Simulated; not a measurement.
## NaVF3: the g tensor from first principles

Wanted: g, the zero-field splitting and the hyperfine couplings of NaVF3.

Main program and level: unnamed code; DFT, PBE+U, plane-wave PAW, PAW set soft_2, collinear spin, scalar-relativistic.

## 1. Set-up

The structure is cubic, space group Pm-3m (No. 221). Conventional cell: a = 4.168 Å, b = 4.168 Å, c = 4.168 Å, α = 90.00°, β = 90.00°, γ = 90.00°. Nearest to V lie 6 F at 2.08 Å. Nearest to Na lie 12 F at 2.95 Å. F has 2 V at 2.08 Å nearest. Farther neighbours and most contacts between anions are not listed.

The structure is a relaxed one from the Materials Project, so its cell can be off by a few per cent.

The primitive cell that is run holds one V ion, whose images are parallel to it.

## 2. Spin density and spin-orbit coupling

One collinear run gives the spin density, also at the nuclei; a second pass then couples the two spin channels by spin-orbit coupling for several directions of the moment, which gives orbital moments and direction energies. U = 3 eV on V is meant to offset the tendency of semilocal functionals to spread the spin.

The input, input.yaml:

```yaml
crystal:
  lattice:
    - [4.167837, 0.0, 0.0]
    - [0.0, 4.167837, 0.0]
    - [0.0, 0.0, 4.167837]
  atoms:
    - { symbol: V, position: [0.5, 0.5, 0.5], spin: 3.0 }
    - { symbol: Na, position: [0.0, 0.0, 0.0] }
    - { symbol: F, position: [0.5, 0.5, 0.0] }
    - { symbol: F, position: [0.5, 0.0, 0.5] }
    - { symbol: F, position: [0.0, 0.5, 0.5] }
magnetization:
  spin_polarized: true
kpoints:
  mp_grid: { grid: [4, 4, 4] }
scf:
  lower_state_search: "off"
  occupations: { method: fermi_dirac, width: 0.01 }
hamiltonian:
  xc: pbe
  hubbard: [{ species: V, l: d, u_eff: 3 }]
output:
  efg:
    contact_densities: true
    quadrupole_moments_barn: { V: -0.052, Na: 0.104 }
  forces: true
  eigenstates:
    nscf_kmesh: { grid: [4, 4, 4] }
    top_band: c42
    magnetocrystalline_anisotropy:
      directions:
# [... lines on directions and stored grids left out ...]
```

Command:

```console
$ dft run input.yaml --threads 2 --pin off --max-ram 5120MiB --backend cpu --events-out ev --progress --plain --runs-dir out
```

Numbers of over 12 decimals in the logs are rounded to 6 here.

Log:

```text
[...]
Engine: dft, aarch64-unknown-linux-gnu
Pseudopotentials: kind: paw
Pseudopotential: V, paw, valence charge 13, recommended cutoff 420 eV (normal), V.paw
Pseudopotential: Na, paw, valence charge 9, recommended cutoff 420 eV (normal), Na.paw
Pseudopotential: F, paw, valence charge 7, recommended cutoff 420 eV (normal), F.paw
Functional definition: PBE
  parameter kappa = 0.804
  parameter beta = 0.066725
  exchange = pbe_x(kappa = kappa, mu = beta*pi^2/3)
  correlation = pbe_c(beta = beta)
Crystal: 5 atoms, lattice volume = 72.399 Å³
Basis set: ecut = 420 eV, 1365 PW (Γ), exchange–correlation on 60×60×60 points (8 copies of the dense FFT grid, shifted against one another)
Bands: 28, of which v1, the nominal top of the filled ones, is band 22 counted from 1 (21 counted from 0)
Symmetry: 48 space group operations
Space group: Pm-3m (ITA 221), of the structure as read, at distance tolerance 4.2e-5 Å
Magnetic group: BNS 221.92 (UNI 1594), of the structure as read, at distance tolerance 4.2e-5 Å
k-points: 10 of 64
Non-local potential: V, projectors of the file, l = 0: 3, l = 1: 2, l = 2: 3, l = 3: 1
Non-local potential: Na, projectors of the file, l = 0: 3, l = 1: 2, l = 2: 1
Non-local potential: F, projectors of the file, l = 0: 2, l = 1: 2, l = 2: 1
PAW form: soft (Blöchl's): semilocal exchange-correlation on the pseudo side does not see the compensation charge
PAW one-centre angular grid: V, 590 points (default); XC on 64 Gauss nodes
PAW one-centre angular grid: Na, 110 points (default); XC on 64 Gauss nodes
PAW one-centre angular grid: F, 110 points (default); XC on 64 Gauss nodes
Initial density: superposition of atomic densities (chi_scale 0.1, normalization cell, long waves kept (reshape's long-wave potential 0.02 eV rms))
Starting moments: Σ|m| = 3 μB on 1 of 5 sites
Initial wavefunctions: pseudopotential atomic-orbital guess
Functional: x = pbe(κ = 0.804, μ = 0.219515), c = pbe(β = 0.066725)
SCF iter   1: F=—  HF=-6836.529372 eV  |F-HF|=—  |Δ(HF+E_count)|=         —  Δρ=2.02e-1 (↑2.02e-1 ↓1.20e-1)  dr2=7.54e1  dr2_m=1.68e0  M=3.376 μB ∫|m|=3.999 μB  β_m=0.30  ethr=3.10e-3  ⟨swp⟩=5.3  Hψ=2142  notcnv=0
preconditioner: auto → Resta (q_TF=auto, 2.501 Å⁻¹)  ε∞=5.5  [insulator: Δε(μ)=0.025 eV  Ē_g=10.703 eV  σ=0.010 eV  W_gap=0.54  n_scr=18 (ndim 8)  ℏωp=22.7 eV  f_vac=0.013  D(μ)=14.35/eV (n_scr^D=250)  ε∞_Penn≈5.5]
spin=Collinear: Resta preconditioning applied to the charge; magnetization (m = ρ↑ − ρ↓) channel mixes plain (no charge-response kernel on spin).
SCF iter   2: F=—  HF=-6826.406413 eV  |F-HF|=—  |Δ(HF+E_count)|=    1.01e1  Δρ=4.78e-2 (↑4.78e-2 ↓3.02e-2)  dr2=2.11e0  dr2_m=2.52e-1  M=3.000 μB ∫|m|=3.164 μB  β_m=0.30  ethr=3.10e-3  ⟨swp⟩=3.9  Hψ=1459  notcnv=0  defer=23
SCF iter   3: F=—  HF=-6826.722778 eV  |F-HF|=—  |Δ(HF+E_count)|=   3.16e-1  Δρ=3.31e-2 (↑3.31e-2 ↓1.93e-2)  dr2=1.04e0  dr2_m=1.42e-1  M=3.000 μB ∫|m|=3.132 μB  β_m=0.30  ethr=3.10e-3  ⟨swp⟩=2.2  Hψ=877  notcnv=0  defer=26
Mixer restart at iter 3: flushing history
spin-set hold released at iteration 3 (the charge has settled, or the pull on large starting moments outlasts its swing): the magnetisation degrees of freedom join the quasi-Newton model from the next iteration; the mixer history was flushed
SCF iter   4: F=—  HF=-6826.955787 eV  |F-HF|=—  |Δ(HF+E_count)|=   2.33e-1  Δρ=2.38e-2 (↑2.38e-2 ↓1.35e-2)  dr2=5.62e-1  dr2_m=7.90e-2  M=3.000 μB ∫|m|=3.106 μB  β_m=0.65  ethr=2.41e-3  ⟨swp⟩=2.0  Hψ=712  notcnv=0  defer=26
SCF iter   5: F=—  HF=-6827.280911 eV  |F-HF|=—  |Δ(HF+E_count)|=   3.25e-1  Δρ=4.99e-3 (↑4.99e-3 ↓2.74e-3)  dr2=3.56e-2  dr2_m=2.20e-3  M=3.000 μB ∫|m|=3.050 μB  β_m=0.73  ethr=1.31e-3  ⟨swp⟩=2.8  Hψ=996  notcnv=0  defer=28
SCF iter   6: F=—  HF=-6827.284826 eV  |F-HF|=—  |Δ(HF+E_count)|=   3.92e-3  Δρ=2.22e-3 (↑1.76e-3 ↓2.22e-3)  dr2=7.48e-3  dr2_m=1.20e-4  M=3.000 μB ∫|m|=3.047 μB  β_m=0.74  ethr=8.27e-5  ⟨swp⟩=2.4  Hψ=936  notcnv=0  defer=28
SCF iter   7: F=—  HF=-6827.286447 eV  |F-HF|=—  |Δ(HF+E_count)|=   1.62e-3  Δρ=5.75e-4 (↑5.75e-4 ↓5.44e-4)  dr2=8.94e-4  dr2_m=6.26e-6  M=3.000 μB ∫|m|=3.046 μB  β_m=0.82  ethr=1.74e-5  ⟨swp⟩=2.2  Hψ=883  notcnv=0  defer=29
SCF iter   8: F=—  HF=-6827.287184 eV  |F-HF|=—  |Δ(HF+E_count)|=   7.37e-4  Δρ=2.07e-4 (↑2.07e-4 ↓1.27e-4)  dr2=7.35e-5  dr2_m=2.84e-6  M=3.000 μB ∫|m|=3.046 μB  β_m=0.91  ethr=2.08e-6  ⟨swp⟩=2.1  Hψ=847  notcnv=0  defer=29
SCF iter   9: F=—  HF=-6827.287283 eV  |F-HF|=—  |Δ(HF+E_count)|=   9.94e-5  Δρ=4.92e-5 (↑4.92e-5 ↓2.87e-5)  dr2=2.02e-6  dr2_m=3.10e-7  M=3.000 μB ∫|m|=3.046 μB  β_m=0.96  ethr=1.71e-7  ⟨swp⟩=2.1  Hψ=1055  notcnv=0  defer=29
SCF iter  10: F=—  HF=-6827.287287 eV  |F-HF|=—  |Δ(HF+E_count)|=   4.24e-6  Δρ=1.55e-5 (↑1.38e-5 ↓1.55e-5)  dr2=3.76e-7  dr2_m=1.99e-8  M=3.000 μB ∫|m|=3.046 μB  β_m=0.91  ethr=4.71e-9  ⟨swp⟩=2.0  Hψ=949  notcnv=0  defer=29
iter 11 met the thresholds in force, and the SCF goes on: an eigenvalue changes by 0.63 meV, over its tolerance of 0.50 meV (output.eigenvalues, Limitations)
SCF iter  11: F=-6827.287288 eV  HF=-6827.287288 eV  |F-HF|=6.83e-8  |Δ(HF+E_count)|=   6.47e-7  Δρ=5.97e-6 (↑5.97e-6 ↓3.84e-6)  dr2=4.76e-8  dr2_m=2.07e-9  M=3.000 μB ∫|m|=3.046 μB  β_m=0.92  ethr=2.33e-10  ⟨swp⟩=12.4  Hψ=3632  notcnv=0
iter 12 met the thresholds in force, and the SCF goes on: an eigenvalue changes by 0.17 meV, over its tolerance of 0.06 meV (output.eigenvalues, Limitations)
SCF iter  12: F=-6827.287288 eV  HF=-6827.287288 eV  |F-HF|=6.48e-9  |Δ(HF+E_count)|=   8.48e-8  Δρ=1.99e-6 (↑1.99e-6 ↓1.11e-6)  dr2=4.85e-9  dr2_m=3.89e-10  M=3.000 μB ∫|m|=3.046 μB  β_m=1.00  ethr=1.11e-10  ⟨swp⟩=5.2  Hψ=2886  notcnv=0
Mixer restart at iter 12: flushing history
SCF iter  13: F=-6827.287288 eV  HF=-6827.287288 eV  |F-HF|=5.21e-9  |Δ(HF+E_count)|=   1.08e-8  Δρ=2.07e-6 (↑2.07e-6 ↓8.87e-7)  dr2=5.04e-9  dr2_m=2.74e-10  M=3.000 μB ∫|m|=3.046 μB  ethr=1.13e-11  ⟨swp⟩=4.5  Hψ=2699  notcnv=0
SCF 1 converged in 13 iterations: F = -6827.287288 eV  dr2 = 5.04e-9
  greatest PAW one-centre occupation: 1.001 electrons in one spin orbital (limit 2), on the V atom at site 0 (counted from 0), in its partial waves of l = 1
NSCF: frozen V_eff on 10 k-points
Magnetocrystalline anisotropy: 0 of 10 k-points coupled
Magnetocrystalline anisotropy: 10 of 10 k-points coupled
WARN: output.eigenstates.magnetocrystalline_anisotropy: its error can be most of it. The directions' energies differ by 1.37e-9 eV, and taking the induced magnetisation to first order in the spin–orbit coupling leaves an estimated error of 5.40e-8 eV. Compare self-consistent runs with magnetization.spin_orbit
SCF converged after 13 iterations
an eigenvalue changed by more than its tolerance at an iteration that met the thresholds in force, so the SCF went on 2 times, its first undamped step at iteration 12: the last check found none over its tolerance
Magnetization: 3.0000 μB (23.0000 up, 20.0000 down)
Absolute magnetization: 3.0473 μB (∫|ρ↑−ρ↓|, with the PAW one-centre terms)
Spin contamination: 0.0034 ħ² per cell (⟨S²⟩ above its minimum at these occupations)
Per-site moments (μB) at R_I (Å): [(2.257175, 0.859616), (0.00149713, 1.215681), (0.024074, 0.859616), (0.024074, 0.859616), (0.024074, 0.859616)]
Free energy (F): -6827.287288 eV
Harris-Foulkes:  -6827.287288 eV  (|F-HF|=5.21e-9)
Internal energy: -6827.287288 eV  (E = F + TS)
E sigma→0 (E₀):  -6827.287288 eV
Fermi energy:    6.420198 eV
[...]
--- Forces (eV/Å), atoms counted from 1 ---
  atom   1  V     -0.00000000    -0.00000000     0.00000000
  atom   2  Na    -0.00000000     0.00000000    -0.00000000
  atom   3  F      0.00000000    -0.00000000     0.00000000
  atom   4  F      0.00000000    -0.00000000     0.00000000
  atom   5  F      0.00000000    -0.00000000     0.00000000
  max |Σ_I F_I| component: 9.16e-29 eV/Å
--- PAW observables at the nuclei: V_zz in 10²¹ V/m², potentials from the cell's mean, atoms counted from 1 ---
  atom   1  V  V_zz =    -0.000000   η = 0.0000   by run symmetry: forbidden   C_q = +0.0000 MHz
            electrostatic potential = -2687.404070 V   contact ρ = 65986.699523 e/Å³   contact ρ_s (e/Å³): all electrons -3.059715, valence +1.326577
  atom   2  Na V_zz =    +0.000000   η = 0.0000   by run symmetry: forbidden   C_q = +0.0000 MHz
            electrostatic potential = -975.556977 V   contact ρ = 5903.315837 e/Å³   contact ρ_s (e/Å³): all electrons -0.007110, valence -0.008737
  atom   3  F  V_zz =    +6.744761   η = 0.0000   by run symmetry: allowed
            electrostatic potential = -735.658664 V   contact ρ = 3126.325366 e/Å³   contact ρ_s (e/Å³): all electrons -0.053575, valence -0.015583
  atom   4  F  V_zz =    +6.744761   η = 0.0000   by run symmetry: allowed
            electrostatic potential = -735.658664 V   contact ρ = 3126.325366 e/Å³   contact ρ_s (e/Å³): all electrons -0.053575, valence -0.015583
  atom   5  F  V_zz =    +6.744761   η = 0.0000   by run symmetry: allowed
            electrostatic potential = -735.658664 V   contact ρ = 3126.325366 e/Å³   contact ρ_s (e/Å³): all electrons -0.053575, valence -0.015583
--- Band table (eV; the first three rows and the last of 20) ---
[...]
Occupation matrices written to <dir>
```

Wall time 64 s (2 threads of Arm Neoverse N1, shared host); peak memory 0.39 GiB.

The cell carries 3.00 μB, S = 3/2 on each ion. V (atom 1) has 6 F at 2.08 Å round it and 2.26 μB in its sphere.

Energies and orbital moments by direction:

```
direction  energy (meV)  orbital moment (μB)  on atom 1 (μB)
  [1 0 0]        0.0000              -0.0402         -0.0421
  [0 1 0]        0.0000              -0.0402         -0.0421
  [0 0 1]        0.0000              -0.0402         -0.0421
  [1 1 0]        0.0000              -0.0402         -0.0421
  [1 0 1]        0.0000              -0.0402         -0.0421
  [0 1 1]        0.0000              -0.0402         -0.0421
  [1 1 1]        0.0000              -0.0402         -0.0421
```

With g(n) = 2.0023 + L(n)/S, L and S summed over the cell's ions (S = 3/2), fitted to a symmetric tensor and averaged over the point group, the principal values are:

g = 1.9755, isotropic.

The direction energies per ion, fitted to a tensor and divided by S(S − 1/2), give D = 0.

Contact couplings, A_iso = (4μ₀/3h) μB g_N μN ρ_s(0)/2S, with the ion's S:

```csv
atom,nucleus,atoms with this value,A_iso (MHz)
1,⁵¹V,1,-177.7
3,¹⁹F,3,-11.1
2,²³Na,1,-0.4
```

The ion's own value rests on core polarisation and comes out too small in this program at this level.

## 3. Levels and settings side by side

No level is known beforehand to be right for these quantities, so U, numerical settings and the datasets are varied. Left out: PBE and LDA, where the moment isn't a whole number.

Times are on 2 threads of Arm Neoverse N1, shared host.

```csv
run,mesh,time,moment (μB),g₁,g₂,g₃,D (MHz),A_iso ⁵¹V (MHz),A_iso ¹⁹F (MHz)
PBE+U V 3 eV,4×4×4,64 s,3.00,1.9755,1.9755,1.9755,0,-177.7,-11.1
PBE+U V 2 eV,4×4×4,64 s,3.00,1.9760,1.9760,1.9760,0,-177.8,-10.4
"PBE+U V 3 eV, finer mesh",6×6×6,71 s,3.00,1.9755,1.9755,1.9755,0,-177.6,-11.0
"PBE+U V 3 eV, JTH datasets",4×4×4,41 s,3.00,1.9756,1.9756,1.9756,0,-176.3,-11.3
```

## 4. What came out

```yaml
spin: S = 3/2 on V (as for V²⁺ d³), 6 F at 2.08 Å
g: 1.9755 (isotropic)
d: 0
a_iso_on_v_atom_1: -177.7 MHz (⁵¹V)
a_iso_on_f_atom_3: -11.1 MHz (¹⁹F)
a_iso_on_na_atom_2: -0.4 MHz (²³Na)
```

In words: As a paramagnet of local spins, NaVF3 has S = 3/2 on each ion and g = 1.9755 (isotropic), with D = 0 by symmetry (PBE+U V 3 eV); the run puts the contact coupling on V at -178 MHz. The shift is negative: in a shell less than half full the orbital moment opposes the spin. The mean g shift is -0.026 at U = 2 eV and -0.027 at U = 3 eV. The run with finer mesh moves g by less than 0.0001. Over the levels the principal g values move by up to 0.0005. Other datasets (JTH, at their own cutoff of 1500 eV) move it by 0.0001. Orbital moments are counted in the atomic spheres alone. The contact coupling of a d ion comes from core polarisation, which the runs underestimate, at times by more than half, by the functional and perhaps by the program's treatment of the core; the orbital part of the hyperfine coupling isn't included. The parallel pattern is a device, not a claim about the crystal's order. In it the couplings also hold the fields sent by neighbouring ions, which cancel in part in other patterns, so they aren't those of a dilute ion.

[Logs are printed without paths, hosts, clocks, repeated set-up lines and the standing remarks that a program may print on its own settings, such as how far it seeks lower states.]

[Hosts, paths, dates, database ids (printed as entryN), source tags and the programs' standing remarks are cut or masked in the printed files.]

[A later check with an all-electron program, on Mn²⁺ in one crystal, gave about the same coupling, so for Mn the shortfall against experiment is probably not the program's treatment of the core; other ions were not checked so.]
